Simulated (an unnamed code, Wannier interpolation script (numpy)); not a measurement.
# Ag: Hall response at cheaper and tighter settings, part 2 of 2

Cheaper and tighter settings are run for Ag. Which results move, and what do they cost?

unnamed code; PBEsol, plane waves, spinors with spin–orbit coupling; Wannier interpolation.

So far. Step 8 (The state with spin–orbit coupling, the unnamed code): Against the run before, the free energy moves by 15 meV an atom.

## Step 9: Overlaps and projections

Level of this step: PBEsol plane-wave DFT on spinors with spin-orbit coupling, PAW potentials; Wannier functions (unnamed code).

The Wannier step is made anew for this run.

Trial orbitals: Ag 5s, Ag 5p and Ag 4d (18 spinor functions). The windows are counted from the Fermi energy of the run before: outer to 37.6 eV above it, frozen to 4.0 eV.

input.yaml reads:

```yaml
crystal:
  lattice:
    - [0.0, 2.04275, 2.04275]
    - [2.04275, 0.0, 2.04275]
    - [2.04275, 2.04275, 0.0]
  atoms:
    - { symbol: Ag, position: [0.0, 0.0, 0.0] }
kpoints:
  mp_grid: { grid: [11, 11, 11] }
scf:
  occupations: { method: fermi_dirac, width: 0.05 }
  n_extra_bands: 9
  max_iter: 120
hamiltonian:
  xc: pbesol
magnetization:
  noncollinear: true
  spin_orbit: true
checkpoint:
  read: ck
output:
  wannier:
    kmesh: [7, 7, 7]
    projections:
      - { species: Ag, l: s, shell: 5 }
      - { species: Ag, l: p, shell: 5 }
      - { species: Ag, l: d, shell: 4 }
    seedname: w
    disentanglement: { window: [9.18, 54.93], frozen_window: [9.18, 21.38] }
```

Launch:

```bash
$ dft run input.yaml --threads 2 --pin off --max-ram 5120MiB --backend cpu --events-out ev --progress --plain --runs-dir out
```

Numbers of over 12 decimals in the logs are rounded to 6 here.

Output:

```text
[...]
Crystal: 1 atoms, lattice volume = 17.048 Å³
Basis set: ecut = 420 eV, 331 PW (Γ)
Bands: 28, of which v1, the nominal top of the filled ones, is band 19 counted from 1 (18 counted from 0)
Symmetry: 48 space group operations + 48 with time reversal
[...]
k-points: 56 of 1331
Projection manifold: j_resolved (fully-relativistic pseudo-atomic orbitals)
[...]
k-point 0: bands = [... 15 lower, 12.6313, 13.5288, 13.5288, 13.5288, 13.5288, 33.0065, 33.0065, 36.3307, ... 5 higher]
  k-point 1: bands = [... 15 lower, 12.6716, 13.4837, 13.4837, 13.5286, 13.5286, 32.9836, 32.9836, 34.8198, ... 5 higher]
  k-point 2: bands = [... 15 lower, 12.8084, 13.4255, 13.4255, 13.5933, 13.5933, 30.8285, 30.8285, 33.8814, ... 5 higher]
  k-point 55: bands = [... 15 lower, 13.5245, 14.4388, 14.4388, 22.4176, 22.4176, 22.7206, 22.7206, 24.4519, ... 5 higher]
[key lines of the parts left out:]
SCF converged after 2 iterations
Magnetization: |M| = 0.0000 μB,  M = (+0.0000, +0.0000, +0.0000) μB
Free energy (F): -7524.559696 eV
Fermi energy:    17.375955 eV
```

Run time: 14 s. Hardware: 2 threads of Arm Neoverse V1, shared host; peak memory 0.76 GiB.

The run wrote the overlaps, projections and energies for the next step.

## Step 10: Interpolation on dense meshes

The script again builds its own model from the overlaps and sums it.

berry.in reads:

```
seed = w
model = projections
fermi_energy = 17.37595
temperature = 300
threads = 2
electrons = 11
meshes = 35 35 35  70 70 70  105 105 105
reduce_mesh = true
outer_window = 9.18 51.52
frozen_window = 9.18 21.38
subspace_iterations = 15
spread_steps = 150
start = atomic
l_leaves_out = 2  # p shells of the metals
broadening = 0.05
bands_file = bands.tsv
path = 0 0 0  0.5 0 0.5  0.625 0.25 0.625  0.375 0.375 0.75  0 0 0  0.5 0.5 0.5
check_window = 1.5
```

Launch:

```bash
$ python berry.py berry.in
```

Output:

```text
Wannier interpolation of Berry-phase quantities

 bands 46, functions 18, k-points 343 (7 7 7), neighbours 8
 states in the outer window: 28 to 36; frozen: 10 to 14
 subspace: Omega_I = 14.1570 A^2 after 15 iterations; least singular value of the projections 8.14e-02; spread descent 17 steps; share on the trial orbitals 0.9933
 total spread 22.9417 A^2
   n      centre (A)                     spread (A^2)
   1    0.0000    0.0000    0.0000     1.7631
   2    0.0000    0.0000    0.0000     1.7631
   3    0.0000    0.0000    0.0000     2.1979
   4    0.0000    0.0000    0.0000     2.1979
   5    0.0000    0.0000    0.0000     2.1980
   6    0.0000    0.0000    0.0000     2.1980
[...]
sums are averaged over 96 operations of the point group (48 with time reversal)
 Fermi level of the model for 11 electrons at 300 K: 17.1741 eV (-202 meV from the typed one)

 bands on the path within 1.5 eV of the Fermi level: miss against the run's own, r.m.s. 67.2 meV, largest 140 meV (46 levels)
 model ready after 10 s

 anomalous Hall conductivity at the Fermi level (S/cm)
   mesh            T = 0: yz          zx          xy    |  T: yz          zx          xy       seconds   points summed
   35   35   35          0.0         0.0         0.0  |         0.0         0.0         0.0      11.5     42875
   70   70   70          0.0         0.0         0.0  |         0.0         0.0         0.0       4.4     16121
  105  105  105          0.0         0.0         0.0  |         0.0         0.0         0.0      10.7     41160
 mesh 35 35 35: spin Hall z:xy x:yz y:zx      60.6      60.6      60.6; orbital    -100.9    -100.9    -100.9; Nernst   0.000   0.000   0.000
 mesh 70 70 70: spin Hall z:xy x:yz y:zx      60.7      60.7      60.7; orbital    -101.4    -101.4    -101.4; Nernst   0.000   0.000   0.000
 mesh 105 105 105: spin Hall z:xy x:yz y:zx      60.5      60.5      60.5; orbital    -100.8    -100.8    -100.8; Nernst   0.000   0.000   0.000
 largest part removed by the averaging on the shifted mesh 35 35 35 (noise of model and mesh): ahc 0, shc 0, ohc 2

 at the Fermi level, T = 300 K: states below 11.002, density of states 0.270 /eV a cell
[...]
plasma energies xx yy zz (eV):    8.978    8.978    8.978
[...]
spin Hall conductivity ((hbar/e) S/cm); rows current, columns field
   x         0.0        0.0        0.0
             0.0        0.0       60.5
             0.0      -60.5        0.0
   y         0.0        0.0      -60.5
             0.0        0.0        0.0
            60.5        0.0        0.0
   z         0.0       60.5        0.0
           -60.5        0.0        0.0
             0.0        0.0        0.0
 orbital (atom-centred) Hall conductivity ((hbar/e) S/cm); rows current, columns field
   x         0.0        0.0        0.0
             0.0        0.0     -100.8
             0.0      100.8        0.0
   y         0.0        0.0      100.8
             0.0        0.0        0.0
          -100.8        0.0        0.0
   z         0.0     -100.8        0.0
           100.8        0.0        0.0
             0.0        0.0        0.0
[...]
done after 36 s
```

Run time: 37 s. Hardware: 2 threads; peak memory 0.49 GiB; 65 s of CPU time.

The model misses the run's bands near the Fermi energy by more than 50 meV r.m.s. or 400 meV, so its sums are not taken as properties.

Read from the output:

```yaml
least_singular_value_of_the_projections: 0.08143
miss_along_the_path_near_the_fermi_energy_r_m_s: 0.06722 eV
miss_along_the_path_near_the_fermi_energy_largest: 0.1404 eV
```

## Step 11: Summary of results

```
comparison : none obtained
```

**Reading.** Fewer than two runs gave values that stand (420 eV, SCF 7×7×7, Wannier 5×5×5: the model missed its limits, 420 eV, SCF 9×9×9, Wannier 6×6×6: the model's Fermi energy moved too far and 420 eV, SCF 11×11×11, Wannier 7×7×7: the model missed its limits), so the series gives no comparison.

[Logs and program files are shortened in this print: banners, set-up blocks, solver, clock and traceback lines can be left out without a mark of their own.]

[Logs are printed without paths, hosts, clocks, repeated set-up lines and the standing remarks that a program may print on its own settings, such as how far it seeks lower states.]

[Hosts, paths, dates, database ids (printed as entryN), source tags and the programs' standing remarks are cut or masked in the printed files.]

[Where a cell is said to come from a database of computed structures, the database is the Materials Project.]

[Lattice constants of own cells that a recipe calls measured were typed without a cited source.]
